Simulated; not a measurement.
# Magnetic state of SmClO from several starts, part 3 of 3

Aim: find out whether SmClO carries moments, and which collinear order costs least.

Plane-wave spin-polarised DFT; first run at PBE with U = 6 eV on Sm f; each input names its own settings.

So far. Step 4 (Run 3 (antiferro q=(0,0,1/2) +−−+)): The run ends antiferromagnetic, with moments up to 4.86 μB, 0.0699 meV an atom above the first run in free energy. Step 5 (Start 4: antiferro +−): The run ends antiferromagnetic, with moments up to 4.86 μB, 0.182 meV an atom above the first run in free energy.

The database entry behind the starting cell differs from later determinations by our own check (rounded inner coordinates), so it need not match the best structure at ambient conditions.

In doubt: a part-filled 4f shell, where there is one, can sit in one of many states (steps 6, 7, 8), so energies may not be the lowest and differences between runs may mislead; derivatives with an open 4f shell can jump between states (in some of the runs), which bears on exchange couplings and what follows from them.

### Step 6. Start 5: antiferro q=(0,1/2,0) +−+−

Level of this step: PBE with U = 6 eV on Sm f; plane-wave spin-polarised DFT, collinear, default PAW files, self-consistent single point.

To compare like with like, the orbital state of the lowest run so far is carried over.

This order needs a doubled cell of 12 atoms.

input.yaml reads:

```yaml
crystal:
  lattice:
    - [3.982, 0.0, 0.0]
    - [0.0, 7.964, 0.0]
    - [0.0, 0.0, 6.721]
  atoms:
    - { symbol: Sm, position: [0.0, 0.25, 0.17], spin: 5.0 }
    - { symbol: Sm, position: [0.0, 0.75, 0.17], spin: -5.0 }
    - { symbol: Sm, position: [0.5, 0.0, 0.83], spin: 5.0 }
    - { symbol: Sm, position: [0.5, 0.5, 0.83], spin: -5.0 }
    - { symbol: Cl, position: [0.0, 0.25, 0.63] }
    - { symbol: Cl, position: [0.0, 0.75, 0.63] }
    - { symbol: Cl, position: [0.5, 0.0, 0.37] }
    - { symbol: Cl, position: [0.5, 0.5, 0.37] }
    - { symbol: O, position: [0.0, 0.0, 0.0] }
    - { symbol: O, position: [0.0, 0.5, 0.0] }
    - { symbol: O, position: [0.5, 0.25, 0.0] }
    - { symbol: O, position: [0.5, 0.75, 0.0] }
magnetization:
  spin_polarized: true
kpoints:
  mp_grid: { grid: [8, 4, 4] }
hamiltonian:
  xc: pbe
  hubbard:
    occupation_matrices:
      a0_more:
        matrix:
          - [0.4792, 0.0757, -0.0757, 0.0, 0.0418, 0.3333, 0.3333]
          - [0.0757, 0.9736, 0.0011, 0.0964, -0.0063, -0.0444, -0.0533]
          - [-0.0757, 0.0011, 0.9736, 0.0964, 0.0063, 0.0533, 0.0444]
          - [0.0, 0.0964, 0.0964, 0.0605, 0.0, -0.0423, 0.0423]
          - [0.0418, -0.0063, 0.0063, 0.0, 0.9916, -0.027, -0.027]
          - [0.3333, -0.0444, 0.0533, -0.0423, -0.027, 0.7774, -0.2134]
          - [0.3333, -0.0533, 0.0444, 0.0423, -0.027, -0.2134, 0.7774]
      a0_less:
        matrix:
          - [0.0103, -0.0001, 0.0001, 0.0, 0.0, -0.0005, -0.0005]
          - [-0.0001, 0.0057, 0.0, -0.0002, 0.0001, -0.0015, 0.0]
          - [0.0001, 0.0, 0.0057, -0.0002, -0.0001, 0.0, 0.0015]
          - [0.0, -0.0002, -0.0002, 0.0185, 0.0, -0.0001, 0.0001]
          - [0.0, 0.0001, -0.0001, 0.0, 0.0086, -0.0001, -0.0001]
          - [-0.0005, -0.0015, 0.0, -0.0001, -0.0001, 0.0109, 0.0003]
          - [-0.0005, 0.0, 0.0015, 0.0001, -0.0001, 0.0003, 0.0109]
      a1_more:
        matrix:
          - [0.4792, -0.0757, 0.0757, 0.0, 0.0418, -0.3333, -0.3333]
          - [-0.0757, 0.9736, 0.0011, -0.0964, 0.0063, -0.0444, -0.0533]
          - [0.0757, 0.0011, 0.9736, -0.0964, -0.0063, 0.0533, 0.0444]
          - [0.0, -0.0964, -0.0964, 0.0605, 0.0, 0.0423, -0.0423]
          - [0.0418, 0.0063, -0.0063, 0.0, 0.9916, 0.027, 0.027]
          - [-0.3333, -0.0444, 0.0533, 0.0423, 0.027, 0.7774, -0.2134]
          - [-0.3333, -0.0533, 0.0444, -0.0423, 0.027, -0.2134, 0.7774]
      a1_less:
        matrix:
          - [0.0103, 0.0001, -0.0001, 0.0, 0.0, 0.0005, 0.0005]
          - [0.0001, 0.0057, 0.0, 0.0002, -0.0001, -0.0015, 0.0]
          - [-0.0001, 0.0, 0.0057, 0.0002, 0.0001, 0.0, 0.0015]
          - [0.0, 0.0002, 0.0002, 0.0185, 0.0, 0.0001, -0.0001]
          - [0.0, -0.0001, 0.0001, 0.0, 0.0086, 0.0001, 0.0001]
          - [0.0005, -0.0015, 0.0, 0.0001, 0.0001, 0.0109, 0.0003]
          - [0.0005, 0.0, 0.0015, -0.0001, 0.0001, 0.0003, 0.0109]
    sites:
      - { site: 0, l: f, u_eff: 6.0, starting_ns: [{ spin: up, occupation_matrix: a0_more }, { spin: down, occupation_matrix: a0_less }] }
      - { site: 1, l: f, u_eff: 6.0, starting_ns: [{ spin: up, occupation_matrix: a0_less }, { spin: down, occupation_matrix: a0_more }] }
      - { site: 2, l: f, u_eff: 6.0, starting_ns: [{ spin: up, occupation_matrix: a1_more }, { spin: down, occupation_matrix: a1_less }] }
      - { site: 3, l: f, u_eff: 6.0, starting_ns: [{ spin: up, occupation_matrix: a1_less }, { spin: down, occupation_matrix: a1_more }] }
scf:
  occupations: { method: fermi_dirac, width: 0.05 }
  lower_state_search: "off"
checkpoint:
  write: ground.run
  compress: false
  write_wavefunctions: false
  write_every: 100000
```

The run is started by

```
> dft run input.yaml --threads 4 --pin off --max-ram 8192MiB --backend cpu --events-out ev --progress --plain --runs-dir out
```

Numbers of over 12 decimals in the logs are rounded to 6 here.

The program printed:

```text
[...]
Crystal: 12 atoms, lattice volume = 213.141 Å³
Basis set: ecut = 420 eV, 4161 PW (Γ)
Bands: 82, of which v1, the nominal top of the filled ones, is band 58 counted from 1 (57 counted from 0)
Symmetry: 1 space group operations
k-points: 68 of 128 (time reversal used)
[...]
Starting moments: Σ|m| = 20 μB on 4 of 12 sites
[...]
k-point 1 ↑: bands = [... 54 lower, 8.3655, 8.3726, 8.7136, 8.7628, 11.3111, 11.3259, 11.4212, 11.4583, ... 23 higher]
  k-point 2 ↑: bands = [... 54 lower, 8.4553, 8.4644, 8.6019, 8.6712, 11.3183, 11.3240, 11.4258, 11.4497, ... 23 higher]
  k-point 67 ↓: bands = [... 54 lower, 8.3404, 8.3574, 8.4206, 8.4544, 11.3941, 11.4119, 11.4622, 11.4688, ... 23 higher]
Occupation matrices written to <dir>
[key lines of the parts left out:]
SCF converged after 29 iterations (27 of them on 82 bands)
Magnetization: 0.0000 μB (58.0000 up, 58.0000 down)
Free energy (F): -39585.557486 eV
Fermi energy:    10.010321 eV
```

It took 2.8 min on 4 threads of Arm Neoverse V1, shared host; peak memory 2 GiB; 11 min of CPU time.

The run ends antiferromagnetic, with moments up to 4.86 μB.

### Step 7. Run 6 (antiferro q=(0,0,1/2) +−+−)

To compare like with like, the orbital state of the lowest run so far is carried over.

This order needs a doubled cell of 12 atoms.

Changes to input.yaml since step 6:

```diff
@@ -3,17 +3,17 @@
     - [3.982, 0.0, 0.0]
-    - [0.0, 7.964, 0.0]
-    - [0.0, 0.0, 6.721]
+    - [0.0, 3.982, 0.0]
+    - [0.0, 0.0, 13.442]
   atoms:
-    - { symbol: Sm, position: [0.0, 0.25, 0.17], spin: 5.0 }
-    - { symbol: Sm, position: [0.0, 0.75, 0.17], spin: -5.0 }
-    - { symbol: Sm, position: [0.5, 0.0, 0.83], spin: 5.0 }
-    - { symbol: Sm, position: [0.5, 0.5, 0.83], spin: -5.0 }
-    - { symbol: Cl, position: [0.0, 0.25, 0.63] }
-    - { symbol: Cl, position: [0.0, 0.75, 0.63] }
-    - { symbol: Cl, position: [0.5, 0.0, 0.37] }
-    - { symbol: Cl, position: [0.5, 0.5, 0.37] }
+    - { symbol: Sm, position: [0.0, 0.5, 0.085], spin: 5.0 }
+    - { symbol: Sm, position: [0.0, 0.5, 0.585], spin: -5.0 }
+    - { symbol: Sm, position: [0.5, 0.0, 0.415], spin: 5.0 }
+    - { symbol: Sm, position: [0.5, 0.0, 0.915], spin: -5.0 }
+    - { symbol: Cl, position: [0.0, 0.5, 0.315] }
+    - { symbol: Cl, position: [0.0, 0.5, 0.815] }
+    - { symbol: Cl, position: [0.5, 0.0, 0.185] }
+    - { symbol: Cl, position: [0.5, 0.0, 0.685] }
     - { symbol: O, position: [0.0, 0.0, 0.0] }
-    - { symbol: O, position: [0.0, 0.5, 0.0] }
-    - { symbol: O, position: [0.5, 0.25, 0.0] }
-    - { symbol: O, position: [0.5, 0.75, 0.0] }
+    - { symbol: O, position: [0.0, 0.0, 0.5] }
+    - { symbol: O, position: [0.5, 0.5, 0.0] }
+    - { symbol: O, position: [0.5, 0.5, 0.5] }
 magnetization:
@@ -21,3 +21,3 @@
 kpoints:
-  mp_grid: { grid: [8, 4, 4] }
+  mp_grid: { grid: [8, 8, 2] }
 hamiltonian:
```

The program printed:

```text
[...]
Crystal: 12 atoms, lattice volume = 213.141 Å³
Basis set: ecut = 420 eV, 4165 PW (Γ)
Bands: 82, of which v1, the nominal top of the filled ones, is band 58 counted from 1 (57 counted from 0)
Symmetry: 4 space group operations
k-points: 42 of 128 (time reversal used)
[...]
Starting moments: Σ|m| = 20 μB on 4 of 12 sites
[...]
k-point 1 ↑: bands = [... 54 lower, 8.7005, 8.7212, 8.7398, 8.7826, 11.2485, 11.2699, 11.4199, 11.4462, ... 23 higher]
  k-point 2 ↑: bands = [... 54 lower, 8.5208, 8.5809, 8.7075, 8.7233, 11.2714, 11.2878, 11.4191, 11.4467, ... 23 higher]
  k-point 41 ↓: bands = [... 54 lower, 8.4349, 8.4362, 8.4514, 8.4553, 11.4036, 11.4045, 11.5350, 11.5350, ... 23 higher]
Occupation matrices written to <dir>
[key lines of the parts left out:]
SCF converged after 19 iterations (17 of them on 82 bands)
Magnetization: 0.0000 μB (58.0000 up, 58.0000 down)
Free energy (F): -39585.556154 eV
Fermi energy:    10.003954 eV
```

Run time: 72 s. Hardware: 4 threads; peak memory 1.5 GiB; 4.7 min of CPU time.

The run ends antiferromagnetic, with moments up to 4.86 μB, 0.120 meV an atom above the first run in free energy.

### Step 8. Order 7, typed as ferro ++

The same order again, its shells started from the orbital state of the lowest run.

Changes to input.yaml since step 7:

```diff
@@ -4,16 +4,10 @@
     - [0.0, 3.982, 0.0]
-    - [0.0, 0.0, 13.442]
+    - [0.0, 0.0, 6.721]
   atoms:
-    - { symbol: Sm, position: [0.0, 0.5, 0.085], spin: 5.0 }
-    - { symbol: Sm, position: [0.0, 0.5, 0.585], spin: -5.0 }
-    - { symbol: Sm, position: [0.5, 0.0, 0.415], spin: 5.0 }
-    - { symbol: Sm, position: [0.5, 0.0, 0.915], spin: -5.0 }
-    - { symbol: Cl, position: [0.0, 0.5, 0.315] }
-    - { symbol: Cl, position: [0.0, 0.5, 0.815] }
-    - { symbol: Cl, position: [0.5, 0.0, 0.185] }
-    - { symbol: Cl, position: [0.5, 0.0, 0.685] }
+    - { symbol: Sm, position: [0.0, 0.5, 0.17], spin: 5.0 }
+    - { symbol: Sm, position: [0.5, 0.0, 0.83], spin: 5.0 }
+    - { symbol: Cl, position: [0.0, 0.5, 0.63] }
+    - { symbol: Cl, position: [0.5, 0.0, 0.37] }
     - { symbol: O, position: [0.0, 0.0, 0.0] }
-    - { symbol: O, position: [0.0, 0.0, 0.5] }
     - { symbol: O, position: [0.5, 0.5, 0.0] }
-    - { symbol: O, position: [0.5, 0.5, 0.5] }
 magnetization:
@@ -21,3 +15,3 @@
 kpoints:
-  mp_grid: { grid: [8, 8, 2] }
+  mp_grid: { grid: [8, 8, 4] }
 hamiltonian:
@@ -64,5 +58,3 @@
       - { site: 0, l: f, u_eff: 6.0, starting_ns: [{ spin: up, occupation_matrix: a0_more }, { spin: down, occupation_matrix: a0_less }] }
-      - { site: 1, l: f, u_eff: 6.0, starting_ns: [{ spin: up, occupation_matrix: a0_less }, { spin: down, occupation_matrix: a0_more }] }
-      - { site: 2, l: f, u_eff: 6.0, starting_ns: [{ spin: up, occupation_matrix: a1_more }, { spin: down, occupation_matrix: a1_less }] }
-      - { site: 3, l: f, u_eff: 6.0, starting_ns: [{ spin: up, occupation_matrix: a1_less }, { spin: down, occupation_matrix: a1_more }] }
+      - { site: 1, l: f, u_eff: 6.0, starting_ns: [{ spin: up, occupation_matrix: a1_more }, { spin: down, occupation_matrix: a1_less }] }
 scf:
```

The program printed:

```text
[...]
Crystal: 6 atoms, lattice volume = 106.570 Å³
Basis set: ecut = 420 eV, 2087 PW (Γ)
Bands: 41, of which v1, the nominal top of the filled ones, is band 29 counted from 1 (28 counted from 0)
Symmetry: 4 space group operations
k-points: 63 of 256 (time reversal used)
[...]
Starting moments: Σ|m| = 10 μB on 2 of 6 sites
[...]
k-point 0 ↑: bands = [... 25 lower, 6.4981, 6.5302, 6.9940, 6.9951, 7.7548, 7.8576, 8.3116, 8.8168, ... 10 higher]
  k-point 1 ↑: bands = [... 25 lower, 6.5223, 6.8371, 6.8682, 6.8871, 7.9069, 7.9796, 8.1588, 8.7486, ... 10 higher]
  k-point 2 ↑: bands = [... 25 lower, 6.5142, 6.6715, 6.7134, 7.1638, 7.9357, 8.0999, 8.1007, 8.6529, ... 10 higher]
  k-point 62 ↓: bands = [... 25 lower, 13.9176, 14.0565, 14.0606, 14.6608, 14.7158, 14.8024, 14.8918, 14.8928, ... 10 higher]
Occupation matrices written to <dir>
[key lines of the parts left out:]
SCF converged after 26 iterations (24 of them on 41 bands)
Magnetization: 10.0000 μB (34.0000 up, 24.0000 down)
Free energy (F): -19792.778785 eV
Fermi energy:    10.018557 eV
```

Elapsed: 67 s, on 4 threads; peak memory 0.75 GiB; 4.3 min of CPU time.

The run ends ferromagnetic, with moments up to 4.86 μB.

It ends on the same state as the earlier run of this order.

### Step 9. Ranking

Lowest of the starts tried; no proof of the ground state. Ranking, by row:

```csv
typed order,final state,order kept,energy over the lowest (meV an atom),energy (meV a magnetic atom),largest moment (μB),net moment (μB a cell),atoms
"antiferro q=(1/2,1/2,0) +-+-",antiferromagnetic,yes,0,0,4.864,0,12
ferro ++,ferromagnetic,yes,0.149,0.446,4.863,10,6
"antiferro q=(0,1/2,0) +-+-",antiferromagnetic,yes,0.158,0.473,4.864,0,12
"antiferro q=(0,0,1/2) +--+",antiferromagnetic,yes,0.219,0.656,4.863,0,12
"antiferro q=(0,0,1/2) +-+-",antiferromagnetic,yes,0.269,0.806,4.862,0,12
antiferro +-,antiferromagnetic,yes,0.331,0.993,4.862,0,6
```

### Step 10. Against a Heisenberg model

Couplings from a run on the lowest state (constrained moments), the nearest shells, then any above a tenth of the largest J:

```csv
pair,distance (Å),mean J (meV),range within the shell (meV)
Sm–Sm,3.63,0.0441,0.20
Sm–Sm,3.98,-0.0563,0
Sm–Sm,5.25,0.0241,0.010
Sm–Sm,5.63,-0.00267,0
Sm–Sm,6.70,4.4e-4,0
Sm–Sm,6.72,0.00901,0
Sm–Sm,7.70,3.6e-4,0
Sm–Sm,7.81,-0.00183,0
```

With E = −Σ J e·e over ordered pairs, summed pair by pair out to 10.99 Å, the orders cost (meV a magnetic atom):

```csv
typed order,self-consistent,from the couplings
"antiferro q=(1/2,1/2,0) +-+-",0.0,0.0
ferro ++,0.4,0.6
"antiferro q=(0,1/2,0) +-+-",0.5,0.6
"antiferro q=(0,0,1/2) +--+",0.7,0.8
"antiferro q=(0,0,1/2) +-+-",0.8,1.0
antiferro +-,1.0,1.2
```

### Step 11. Results

```json
{
 "lowest state found": "antiferromagnetic (typed antiferro q=(1/2,1/2,0) +−+−)",
 "largest site moment in that state": "4.86 μB",
 "net moment a cell in that state": "0 μB",
 "next state": "ferromagnetic, 0.446 meV a magnetic atom higher"
}
```

Of the runs that finished, the antiferromagnetic state from the start «antiferro q=(1/2,1/2,0) +−+−» lies lowest, with moments up to 4.86 μB, 0.45 meV a magnetic atom below the next, a ferromagnetic state. The two lowest states lie so close that the mesh, the functional or spin–orbit coupling could swap them. The moments on Sm change by no more than 1 % between the orders, so they keep their size. The couplings rank the orders as the self-consistent runs do; the largest miss is 0.174 meV, on an order at 0.993 meV.

To bear in mind: Only 6 distinct collinear end states were compared; further patterns, canted and longer-period orders are not in the ranking. The cell is a database entry; whether it is the phase that this substance takes at low temperature was not checked, so the results belong to this structure alone. The program's own search for lower states was off in the run that this rests on. Compounds of Ce, Sm and Yb can be of mixed valence; a U then imposes a local moment that the real crystal need not have. Open f shells have many stationary orbital fillings and no spin–orbit coupling acts here, so the state need not be the lowest and spin-only moments miss the orbital part.

[Logs and program files are shortened in this print: banners, set-up blocks, solver, clock and traceback lines can be left out without a mark of their own.]

[Logs are printed without paths, hosts, clocks, repeated set-up lines and the standing remarks that a program may print on its own settings, such as how far it seeks lower states.]

[Hosts, paths, dates, database ids (printed as entryN), source tags and the programs' standing remarks are cut or masked in the printed files.]

[Where a cell is said to come from a database of computed structures, the database is the Materials Project.]
